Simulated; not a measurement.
# Angle-resolved view of monolayer ZrBr, part 2 of 4

Wanted: the bands by layer, the work function or ionisation potential, and valence spectra of monolayer ZrBr.

DFT, r2SCAN, plane-wave PAW, default files, scalar-relativistic (the session's first sound run).

So far, work function, upper face (eV): step 3 (relaxation) 4.13.

## Step 4: Layer-resolved bands, DOS and potential

The main run: bands along the zone's path, the projected DOS and the planar potential.

Contents of input.yaml:

```yaml
crystal:
  lattice:
    - [3.4543871541, 0.0, 0.0]
    - [-1.727193577, 2.9915870299, 0.0]
    - [0.0, 0.0, 21.341300547]
  atoms:
    - { symbol: Br, position: [0.3333333333, 0.6666666667, 0.6482356806] }
    - { symbol: Zr, position: [0.6666666667, 0.3333333333, 0.5576611219] }
    - { symbol: Zr, position: [0.3333333333, 0.6666666667, 0.4423388781] }
    - { symbol: Br, position: [0.6666666667, 0.3333333333, 0.3517643194] }
kpoints:
  mp_grid: { grid: [12, 12, 1] }
scf:
  occupations: { method: fermi_dirac, width: 0.05 }
  n_extra_bands: 8
hamiltonian:
  xc: r2scan
  pseudopotentials: { kind: paw }
output:
  forces: true
  write_potential: true
  volumetric_format: []
  efg: { contact_densities: true }
  dos:
    projected: true
    de: 0.05
    e_range: [-30, 12]
    method: { smearing: { sigma: 0.15, scheme: gaussian } }
  eigenstates:
    kpoints:
      - [0.33333333, 0.33333333, 0.0]
      - [0.31666667, 0.31666667, 0.0]
      - [0.3, 0.3, 0.0]
      - [0.28333333, 0.28333333, 0.0]
      - [0.26666667, 0.26666667, 0.0]
      - [0.25, 0.25, 0.0]
      # [... 40 more points ...]
      - [0.36666667, 0.26666667, 0.0]
      - [0.35, 0.3, 0.0]
    e_range: [-8.0, 4.0]
    unfold:
      supercell_matrix: [[1, 0, 0], [0, 1, 0], [0, 0, 1]]
      layers:
        axis: 3
        edges: [0.164001, 0.425716, 0.574284, 0.574753, 0.835999]
```

Run with:

```sh
$ dft run input.yaml --threads 2 --pin off --max-ram 4096MiB --backend cpu --events-out ev --progress --plain --runs-dir out
```

Numbers of over 12 decimals in the logs are rounded to 6 here.

The program printed:

```text
[...]
Crystal: 4 atoms, lattice volume = 220.543 Å³
Basis set: ecut = 500 eV, 5657 PW (Γ), exchange–correlation on 108×108×640 points (64 copies of the dense FFT grid, shifted against one another)
Bands: 27, of which v1, the nominal top of the filled ones, is band 19 counted from 1 (18 counted from 0)
Symmetry: 12 space group operations
[...]
k-points: 19 of 144
[...]
SCF iter   1: F=—  HF=-13980.067248 eV  |F-HF|=—  |Δ(HF+E_count)|=         —  Δρ=5.56e-3  dr2=3.07e-1  dr2_τ=2.44e-2  ethr=1.77e-3  ⟨swp⟩=7.7  Hψ=2893  notcnv=0  defer=7
[...]
SCF iter   8: F=-13980.104051 eV  HF=-13980.104051 eV  |F-HF|=3.00e-8  |Δ(HF+E_count)|=   4.81e-7  Δρ=3.47e-6  dr2=2.62e-8  dr2_τ=1.39e-9  ethr=2.63e-10  ⟨swp⟩=18.3  Hψ=4482  notcnv=0
SCF 1 converged in 8 iterations: F = -13980.104051 eV  dr2 = 2.62e-8
[...]
SCF converged after 8 iterations
Free energy (F): -13980.104051 eV
[...]
Internal energy: -13980.083051 eV  (E = F + TS)
E sigma→0 (E₀):  -13980.093551 eV
Entropy (-TS):   -0.021000 eV (-5.250 meV/atom)
Fermi energy:    2.253338 eV
[...]
--- Forces (eV/Å), atoms counted from 1 ---
  atom   1  Br    -0.00000000     0.00000000     0.02956537
  atom   2  Zr    -0.00000000     0.00000000     0.02853455
  atom   3  Zr    -0.00000000    -0.00000000    -0.02853455
  atom   4  Br     0.00000000    -0.00000000    -0.02956537
  max |Σ_I F_I| component: 1.39e-17 eV/Å
[...]
atom   1  Br V_zz =    +6.018270   η = 0.0000   by run symmetry: allowed
            electrostatic potential = -4901.835718 V   contact ρ = 293000.569991 e/Å³
  atom   2  Zr V_zz =    -4.762885   η = 0.0000   by run symmetry: allowed
            electrostatic potential = -5914.255014 V   contact ρ = 490161.935827 e/Å³
  atom   3  Zr V_zz =    -4.762885   η = 0.0000   by run symmetry: allowed
            electrostatic potential = -5914.255014 V   contact ρ = 490161.935827 e/Å³
  atom   4  Br V_zz =    +6.018270   η = 0.0000   by run symmetry: allowed
            electrostatic potential = -4901.835718 V   contact ρ = 293000.569991 e/Å³
--- Band table (eV; the first three rows and the last of 19) ---
  k-point 0: bands = [... 15 lower, -0.8852, -0.3256, 0.5466, 2.8432, 2.8432, 3.1121, 3.2593, 3.2593, ... 4 higher]
  k-point 1: bands = [... 15 lower, -0.9503, -0.1860, 0.6312, 2.6713, 2.8318, 2.8795, 3.3915, 3.4417, ... 4 higher]
  k-point 2: bands = [... 15 lower, -1.1272, -0.0753, 0.8473, 2.2751, 2.4318, 3.0348, 3.6717, 3.7547, ... 4 higher]
  k-point 18: bands = [... 15 lower, -2.8056, 0.6777, 1.3649, 1.3649, 3.1464, 3.1989, 5.5008, 5.5135, ... 4 higher]
```

The job ended after 24 s (2 threads of Arm Neoverse V1, shared host; peak memory 1 GiB).

This step gave:

| Quantity | Value |
| --- | --- |
| free energy | -13980.1041 eV |
| energy at zero smearing | -13980.0936 eV |
| DOS at the Fermi level | 2.330 states/eV/cell |

A(k,E), total over k along the path and E. Zero: Fermi level.

Ten even steps from '_' (0.0 eV⁻¹) to '@' (6.0 eV⁻¹), each cell a mean:
```
::==++::____--======**######**++----::--**==::__..::------..
______==++--....::....______....::--==++..__________________
__________::==++::______________..==--______________________
______________..==++==......--++==::..::::::::::::::..______
++++==--::::::::::::==%%@@%%==----::::____..::::::--==++++++
____..::::______::++**++==++**++::____::::::..______________
________..::--====::__________..====::..____________________
........::--::..__________________..::::________________....
========----::::..______________..::::..::::::....--==++++==
::::::::..______..::::::::::::::::....::--==****##++==--::::
________::::::::::..__________....::::::::..________________
________________....::------::::....________________________
__________________..==##@@%%==::..__________________________
______________--++++**==::==**==++++++--..__________________
__________::++::..==..______..==..____::==++++++++..________
______..==--____==..____________==..______________==--______
++++%%@@==..::==..______________..==..__..::--======##@@**++
--++==::--**@@++::______________..==@@**==--::::......::++--
%%++--==++==..::====----::----====::..++::______________==%%
__..::::____________::::::::::..________--++--::::--++++::__
____________________________________________::==--::________
____________________________________________________________
```
Columns: k along the path (Å⁻¹) from 0 to 2.87; rows upwards: E (eV) from -7.7 to 3.07.

A(k,E), top over k along the path and E. Zero: Fermi level.

Values in eV⁻¹, 12 rows by 16 columns, each cell a mean:
```
0.23 0.40 0.33 0.26 0.43 0.54 0.57 0.57 0.48 0.41 0.53 0.35 0.11 0.18 0.25 0.19
0.03 0.04 0.13 0.35 0.32 0.14 0.06 0.08 0.26 0.33 0.14 0.13 0.14 0.08 0.04 0.03
0.40 0.37 0.23 0.20 0.21 0.49 0.69 0.63 0.28 0.16 0.16 0.22 0.22 0.30 0.37 0.39
0.03 0.05 0.17 0.24 0.28 0.18 0.06 0.10 0.27 0.27 0.15 0.04 0.02 0.02 0.02 0.03
0.22 0.23 0.24 0.21 0.14 0.05 0.03 0.04 0.09 0.18 0.21 0.16 0.12 0.18 0.24 0.22
0.08 0.09 0.11 0.14 0.18 0.22 0.22 0.22 0.19 0.14 0.19 0.26 0.30 0.22 0.10 0.08
0.01 0.02 0.02 0.04 0.13 0.53 1.25 0.85 0.31 0.11 0.05 0.04 0.03 0.02 0.02 0.01
0.03 0.03 0.07 0.65 1.00 1.45 0.87 1.25 1.19 0.95 0.94 0.88 0.79 0.22 0.03 0.03
0.37 0.49 0.98 0.48 0.82 0.16 0.04 0.05 0.61 0.42 0.12 0.21 0.33 0.91 0.71 0.37
1.64 1.50 1.21 1.69 0.69 0.24 0.10 0.15 0.41 1.36 1.26 0.87 0.84 0.83 1.25 1.64
0.98 0.97 0.71 0.11 0.31 0.61 0.71 0.68 0.47 0.16 0.62 0.90 0.64 0.78 0.96 0.99
0.04 0.04 0.03 0.02 0.02 0.02 0.03 0.03 0.02 0.02 0.03 0.12 0.40 0.25 0.07 0.04
```
Columns: k along the path (Å⁻¹) from 0 to 2.87; rows upwards: E (eV) from -7.7 to 3.07.

A(k,E), middle over k along the path and E. Zero: Fermi level.

Values in eV⁻¹, 12 rows by 16 columns, each cell a mean:
```
0.71 1.22 0.97 0.83 1.20 1.35 1.46 1.43 1.24 1.19 1.72 0.83 0.21 0.46 0.77 0.57
0.10 0.11 0.40 1.19 1.33 0.56 0.22 0.30 1.07 1.29 0.50 0.48 0.53 0.27 0.11 0.10
1.21 1.19 0.73 0.72 0.91 2.34 3.33 3.02 1.38 0.81 0.72 0.89 0.85 1.10 1.24 1.20
0.14 0.20 0.72 1.13 1.48 0.92 0.27 0.48 1.34 1.30 0.68 0.15 0.08 0.08 0.10 0.13
1.70 1.61 1.54 1.16 0.60 0.17 0.09 0.11 0.35 0.82 1.08 0.86 0.79 1.13 1.61 1.70
0.83 0.88 0.85 0.76 0.69 0.74 0.68 0.71 0.69 0.70 1.13 1.45 1.54 1.22 0.86 0.82
0.04 0.04 0.06 0.10 0.24 0.55 0.79 0.67 0.46 0.25 0.11 0.06 0.05 0.04 0.04 0.04
0.02 0.02 0.02 0.10 0.16 0.26 0.17 0.25 0.18 0.11 0.10 0.09 0.08 0.04 0.02 0.02
0.08 0.08 0.14 0.08 0.14 0.05 0.02 0.02 0.13 0.07 0.03 0.04 0.06 0.12 0.11 0.08
0.23 0.25 0.25 0.36 0.22 0.09 0.05 0.06 0.14 0.35 0.30 0.24 0.25 0.23 0.23 0.23
0.09 0.09 0.08 0.03 0.16 0.33 0.40 0.38 0.26 0.07 0.09 0.10 0.06 0.07 0.09 0.09
0.01 0.01 0.01 0.01 0.01 0.01 0.02 0.02 0.01 0.01 0.01 0.02 0.04 0.03 0.01 0.01
```
Columns: k along the path (Å⁻¹) from 0 to 2.87; rows upwards: E (eV) from -7.7 to 3.07.

Peaks of A(k,E) at the labelled points: for each region the eleven nearest the zero at most, each over 6 % of that point's highest, and the highest may be left out; weight and spread sum the levels within three half widths or 0.3 eV, so near peaks share levels. Peaks of the spectral function, the first 40 of 62 rows:

| point | weight on | E (eV) | A (1/eV) | weight near the peak | rms spread of levels (eV) |
| --- | --- | --- | --- | --- | --- |
| K | total | -6.04 | 7.882 | 4 | 0.121 |
| K | total | -5.82 | 8.831 | 4 | 0.121 |
| K | total | -5.06 | 8.106 | 2 | 0 |
| K | total | -1.58 | 4.095 | 1 | 0 |
| K | total | -0.88 | 7.951 | 2 | 0 |
| K | total | 0.92 | 7.229 | 2 | 0.026 |
| K | top | -6.04 | 3.767 | 1.918 | 0.121 |
| K | top | -5.82 | 4.243 | 1.918 | 0.121 |
| K | top | -5.06 | 3.646 | 0.899 | 0 |
| K | top | -1.58 | 0.289 | 0.068 | 0 |
| K | top | -0.88 | 0.799 | 0.2 | 0 |
| K | top | 0.92 | 1.431 | 0.396 | 0.026 |
| K | middle | -5.06 | 0.8 | 0.198 | 0 |
| K | middle | -1.58 | 3.501 | 0.859 | 0 |
| K | middle | -0.88 | 6.327 | 1.593 | 0 |
| K | middle | 0.92 | 4.327 | 1.196 | 0.026 |
| Γ | total | -6.48 | 4.119 | 1 | 0 |
| Γ | total | -6.06 | 4.095 | 1 | 0 |
| Γ | total | -3.18 | 13.65 | 4 | 0.033 |
| Γ | total | -2.58 | 4.318 | 1 | 0 |
| Γ | total | -1.7 | 4.058 | 1 | 0 |
| Γ | total | 0.6 | 8.509 | 3 | 0.127 |
| Γ | total | 1 | 9.21 | 3 | 0.069 |
| Γ | total | 2.86 | 8.391 | 2 | 0 |
| Γ | top | -6.48 | 1.485 | 0.358 | 0 |
| Γ | top | -6.06 | 1.726 | 0.424 | 0 |
| Γ | top | -3.18 | 6.324 | 1.863 | 0.033 |
| Γ | top | -2.58 | 0.837 | 0.174 | 0 |
| Γ | top | -1.7 | 0.746 | 0.181 | 0 |
| Γ | top | 0.6 | 1.182 | 0.466 | 0.133 |
| Γ | top | 0.86 | 1.107 | 0.727 | 0.18 |
| Γ | top | 1 | 1.267 | 0.454 | 0.073 |
| Γ | top | 2.86 | 1.74 | 0.409 | 0 |
| Γ | middle | -6.48 | 1.138 | 0.281 | 0 |
| Γ | middle | -6.06 | 0.632 | 0.149 | 0 |
| Γ | middle | -3.18 | 0.994 | 0.271 | 0.032 |
| Γ | middle | -2.58 | 2.641 | 0.651 | 0 |
| Γ | middle | -1.7 | 2.555 | 0.636 | 0 |
| Γ | middle | 0.6 | 6.1 | 2.054 | 0.123 |
| Γ | middle | 1 | 6.634 | 2.079 | 0.067 |

The DOS has structure finer than the step of the table below, so its rows give means over 1 eV, whole bins alone (the curve runs from -30.0 to 2.83 eV). Peaks (eV: height): total -28.3: 23.5, -17.0: 6.94, -5.3: 8.27, 0.9: 4.55; Br 4p -6.4: 3.31, -5.3: 6.71, -4.1: 3.03; Zr 4d -5.3: 1.02, -1.2: 3.75, 0.1: 2.26, 0.8: 3.94; Zr 5s -17.5: 0.295, -5.9: 0.301, -2.2: 0.822, 0.1: 0.116; Zr 5p* -1.6: 0.169, -1.0: 0.162, 0.7: 0.233, 2.6: 0.306.

* holds the states left over by the projection beside any projected weight of its own. DOS against E, zero at the Fermi level; means over each step; values in states/eV/cell:

| E (eV) | total | Br 4p | Zr 4d | Zr 5s | Zr 5p* | Br 4s | Zr 4p |
| --- | --- | --- | --- | --- | --- | --- | --- |
| -29 | 3.34 | 0.0188 | 0.0218 | 0.0201 | 0 | 0.00817 | 3.27 |
| -28 | 8.66 | 0.0285 | 0.0363 | 0.0246 | 0 | 0.00836 | 8.56 |
| -27 | 0 | 0 | 0 | 0 | 0 | 0 | 0 |
| -26 | 0 | 0 | 0 | 0 | 0 | 0 | 0 |
| -25 | 0 | 0 | 0 | 0 | 0 | 0 | 0 |
| -24 | 0 | 0 | 0 | 0 | 0 | 0 | 0 |
| -23 | 0 | 0 | 0 | 0 | 0 | 0 | 0 |
| -22 | 0 | 0 | 0 | 0 | 0 | 0 | 0 |
| -21 | 0 | 0 | 0 | 0 | 0 | 0 | 0 |
| -20 | 0 | 0 | 0 | 0 | 0 | 0 | 0 |
| -19 | 0 | 0 | 0 | 0 | 0 | 0 | 0 |
| -18 | 0.391 | 0.00216 | 0.00865 | 0.0521 | 0.00372 | 0.324 | 0 |
| -17 | 3.61 | 0.0224 | 0.206 | 0.155 | 0.0261 | 3.19 | 0 |
| -16 | 0.00307 | 6.8e-6 | 2.2e-4 | 1.7e-5 | 1.8e-5 | 0.00281 | 0 |
| -15 | 0 | 0 | 0 | 0 | 0 | 0 | 0 |
| -14 | 0 | 0 | 0 | 0 | 0 | 0 | 0 |
| -13 | 0 | 0 | 0 | 0 | 0 | 0 | 0 |
| -12 | 0 | 0 | 0 | 0 | 0 | 0 | 0 |
| -11 | 0 | 0 | 0 | 0 | 0 | 0 | 0 |
| -10 | 0 | 0 | 0 | 0 | 0 | 0 | 0 |
| -9 | 0 | 0 | 0 | 0 | 0 | 0 | 0 |
| -8 | 0 | 0 | 0 | 0 | 0 | 0 | 0 |
| -7 | 0.880 | 0.734 | 0.0881 | 0.0454 | 0.00995 | 0.00289 | 0 |
| -6 | 3.46 | 2.77 | 0.337 | 0.265 | 0.0413 | 0.0489 | 0 |
| -5 | 4.34 | 3.54 | 0.530 | 0.136 | 0.0552 | 0.0759 | 0 |
| -4 | 2.69 | 2.29 | 0.338 | 0.0330 | 0.0248 | 0.00818 | 0 |
| -3 | 0.683 | 0.561 | 0.0850 | 0.0260 | 0.00836 | 0.00226 | 0 |
| -2 | 2.21 | 0.359 | 1.20 | 0.533 | 0.110 | 0.0115 | 0 |
| -1 | 3.16 | 0.230 | 2.69 | 0.115 | 0.115 | 0.0114 | 0 |
| 0 | 1.68 | 0.0487 | 1.50 | 0.0641 | 0.0556 | 0.00701 | 0 |
| 1 | 3.32 | 0.243 | 2.89 | 0.0533 | 0.128 | 0.00321 | 0 |
| 2 | 1.65 | 0.162 | 1.36 | 0.0279 | 0.0847 | 0.0197 | 0 |

Sums over each group's atoms; a table of it gives point samples, which can step over narrow peaks. DOS of the group against E, zero at the Fermi level; 7 of 10 lines; values in states/eV:

| E (eV) | layer 1: Br 4p | other layers: Br 4p | layer 2: Zr 4d | layer 3: Zr 4d | layer 2: Zr 5s | layer 3: Zr 5s | layer 1: Br 4s |
| --- | --- | --- | --- | --- | --- | --- | --- |
| -29 | 8.1e-4 | 8.1e-4 | 7.8e-4 | 7.8e-4 | 8.3e-4 | 8.3e-4 | 4.6e-4 |
| -28 | 0.00911 | 0.00911 | 0.0104 | 0.0104 | 0.00644 | 0.00644 | 0.00185 |
| -27 | 0 | 0 | 0 | 0 | 0 | 0 | 0 |
| -26 | 0 | 0 | 0 | 0 | 0 | 0 | 0 |
| -25 | 0 | 0 | 0 | 0 | 0 | 0 | 0 |
| -24 | 0 | 0 | 0 | 0 | 0 | 0 | 0 |
| -23 | 0 | 0 | 0 | 0 | 0 | 0 | 0 |
| -22 | 0 | 0 | 0 | 0 | 0 | 0 | 0 |
| -21 | 0 | 0 | 0 | 0 | 0 | 0 | 0 |
| -20 | 0 | 0 | 0 | 0 | 0 | 0 | 0 |
| -19 | 0 | 0 | 0 | 0 | 0 | 0 | 0 |
| -18 | 2.0e-5 | 2.0e-5 | 1.2e-4 | 1.2e-4 | 0.00127 | 0.00127 | 0.00721 |
| -17 | 0.0165 | 0.0165 | 0.187 | 0.187 | 0.0843 | 0.0843 | 2.69 |
| -16 | 0 | 0 | 0 | 0 | 0 | 0 | 0 |
| -15 | 0 | 0 | 0 | 0 | 0 | 0 | 0 |
| -14 | 0 | 0 | 0 | 0 | 0 | 0 | 0 |
| -13 | 0 | 0 | 0 | 0 | 0 | 0 | 0 |
| -12 | 0 | 0 | 0 | 0 | 0 | 0 | 0 |
| -11 | 0 | 0 | 0 | 0 | 0 | 0 | 0 |
| -10 | 0 | 0 | 0 | 0 | 0 | 0 | 0 |
| -9 | 0 | 0 | 0 | 0 | 0 | 0 | 0 |
| -8 | 0 | 0 | 0 | 0 | 0 | 0 | 0 |
| -7 | 0.145 | 0.145 | 0.0186 | 0.0186 | 0.00820 | 0.00820 | 1.8e-4 |
| -6 | 1.23 | 1.23 | 0.146 | 0.146 | 0.140 | 0.140 | 0.0255 |
| -5 | 1.72 | 1.72 | 0.268 | 0.268 | 0.0532 | 0.0532 | 0.0381 |
| -4 | 1.39 | 1.39 | 0.200 | 0.200 | 0.0151 | 0.0151 | 0.00393 |
| -3 | 0.119 | 0.119 | 0.0179 | 0.0179 | 1.6e-4 | 1.6e-4 | 1.9e-5 |
| -2 | 0.165 | 0.165 | 0.419 | 0.419 | 0.324 | 0.324 | 0.00350 |
| -1 | 0.139 | 0.139 | 1.70 | 1.70 | 0.0677 | 0.0677 | 0.00604 |
| 0 | 0.0306 | 0.0306 | 0.948 | 0.948 | 0.0456 | 0.0456 | 0.00455 |
| 1 | 0.172 | 0.172 | 1.74 | 1.74 | 0.0285 | 0.0285 | 0.00150 |
| 2 | 0.0701 | 0.0701 | 0.645 | 0.645 | 0.0138 | 0.0138 | 0.00791 |

Simulated valence spectra by photon energy, shown to 13 eV, since a deeper line would dwarf them at some energies; the 100 % can be that line's tail at the edge; this run's widths, added to any smearing of the DOS itself: Gaussian 0.3 eV, Lorentzian 0.2 eV plus 0.05 an eV of depth. Intensity against binding energy, zero at the Fermi level; values in % of the maximum within 13 eV:

| binding energy (eV) | 40.8 eV | 1486.7 eV | 9251.7 eV |
| --- | --- | --- | --- |
| -1.0 | 1.67 | 1.59 | 1.36 |
| -0.5 | 3.01 | 2.63 | 1.86 |
| 0.0 | 15.2 | 11.7 | 5.28 |
| 0.5 | 25.8 | 19.7 | 8.63 |
| 1.0 | 59.3 | 45.2 | 19.6 |
| 1.5 | 56.7 | 44.4 | 23.1 |
| 2.0 | 30.3 | 27.3 | 24.2 |
| 2.5 | 15.9 | 16.0 | 17.6 |
| 3.0 | 18.7 | 18.3 | 17.4 |
| 3.5 | 44.8 | 43.7 | 40.8 |
| 4.0 | 61.2 | 59.9 | 56.2 |
| 4.5 | 56.3 | 55.5 | 53.3 |
| 5.0 | 84.4 | 84.1 | 83.1 |
| 5.5 | 89.6 | 90.0 | 90.8 |
| 6.0 | 66.0 | 66.6 | 67.9 |
| 6.5 | 52.5 | 52.6 | 52.7 |
| 7.0 | 21.5 | 21.7 | 21.8 |
| 7.5 | 7.55 | 7.89 | 8.36 |
| 8.0 | 4.07 | 4.46 | 5.05 |
| 8.5 | 2.70 | 3.14 | 3.82 |
| 9.0 | 2.01 | 2.49 | 3.26 |
| 9.5 | 1.60 | 2.14 | 3.00 |
| 10.0 | 1.34 | 1.94 | 2.92 |
| 10.5 | 1.18 | 1.84 | 2.97 |
| 11.0 | 1.07 | 1.81 | 3.12 |
| 11.5 | 1.00 | 1.85 | 3.37 |
| 12.0 | 0.970 | 1.95 | 3.75 |
| 12.5 | 0.968 | 2.11 | 4.29 |

Maxima picked by a test of local sharpness, so broad peaks and shoulders can be missing; peaks within 0.45 eV of a curve's cut are left out. Valence peaks, by row:

| photon energy (eV) | binding energy (eV) | height (% of the maximum within 13 eV) | main shell | its share (%) |
| --- | --- | --- | --- | --- |
| 40.8 | 28.35 | 109 | Zr 4p | 99.12 |
| 40.8 | 17.05 | 16.09 | Br 4s | 79.61 |
| 40.8 | 5.25 | 100 | Br 4p | 88.47 |
| 40.8 | 4.1 | 61.97 | Br 4p | 88.38 |
| 40.8 | 1.2 | 64.04 | Zr 4d | 87.15 |
| 1487 | 28.35 | 247.9 | Zr 4p | 99.52 |
| 1487 | 17.05 | 64.71 | Br 4s | 94.07 |
| 1487 | 5.25 | 100 | Br 4p | 88.17 |
| 1487 | 4.1 | 60.65 | Br 4p | 89.98 |
| 1487 | 1.2 | 49 | Zr 4d | 80.06 |
| 9252 | 28.35 | 349.4 | Zr 4p | 99.45 |
| 9252 | 17.05 | 184.8 | Br 4s | 97.55 |
| 9252 | 5.3 | 100 | Br 4p | 85.14 |
| 9252 | 4.1 | 57.11 | Br 4p | 92.33 |
| 9252 | 2.1 | 24.68 | Zr 5s | 41.38 |

From the Fermi level. Table of planar mean, electrostatic potential by z:

| z (Å) | planar mean, electrostatic potential (eV) |
| --- | --- |
| 0.0 | 4.13 |
| 0.5 | 4.13 |
| 1.0 | 4.13 |
| 1.5 | 4.13 |
| 2.0 | 4.13 |
| 2.5 | 4.13 |
| 3.0 | 4.13 |
| 3.5 | 4.13 |
| 4.0 | 4.13 |
| 4.5 | 4.13 |
| 5.0 | 4.12 |
| 5.5 | 4.05 |
| 6.0 | 3.73 |
| 6.5 | 2.07 |
| 7.0 | -6.24 |
| 7.5 | -12.8 |
| 8.0 | -8.19 |
| 8.5 | -3.90 |
| 9.0 | -11.6 |
| 9.5 | -15.7 |
| 10.0 | -7.95 |
| 10.5 | -0.567 |
| 11.0 | -1.94 |
| 11.5 | -11.3 |
| 12.0 | -15.8 |
| 12.5 | -8.65 |
| 13.0 | -3.70 |
| 13.5 | -10.7 |
| 14.0 | -12.0 |
| 14.5 | -2.67 |
| 15.0 | 2.86 |
| 15.5 | 3.89 |
| 16.0 | 4.09 |
| 16.5 | 4.12 |
| 17.0 | 4.13 |
| 17.5 | 4.13 |
| 18.0 | 4.13 |
| 18.5 | 4.13 |
| 19.0 | 4.13 |
| 19.5 | 4.13 |
| 20.0 | 4.13 |
| 20.5 | 4.13 |
| 21.0 | 4.13 |

(Part 2 of 4 ends here.)

[Logs are printed without paths, hosts, clocks, repeated set-up lines and the standing remarks that a program may print on its own settings, such as how far it seeks lower states.]

[Hosts, paths, dates, database ids (printed as entryN), source tags and the programs' standing remarks are cut or masked in the printed files.]

[Maps of the electrostatic potential energy from the program leave out the sawtooth potential of an applied field or a dipole correction, so their vacuum need not be flat; work functions include it.]
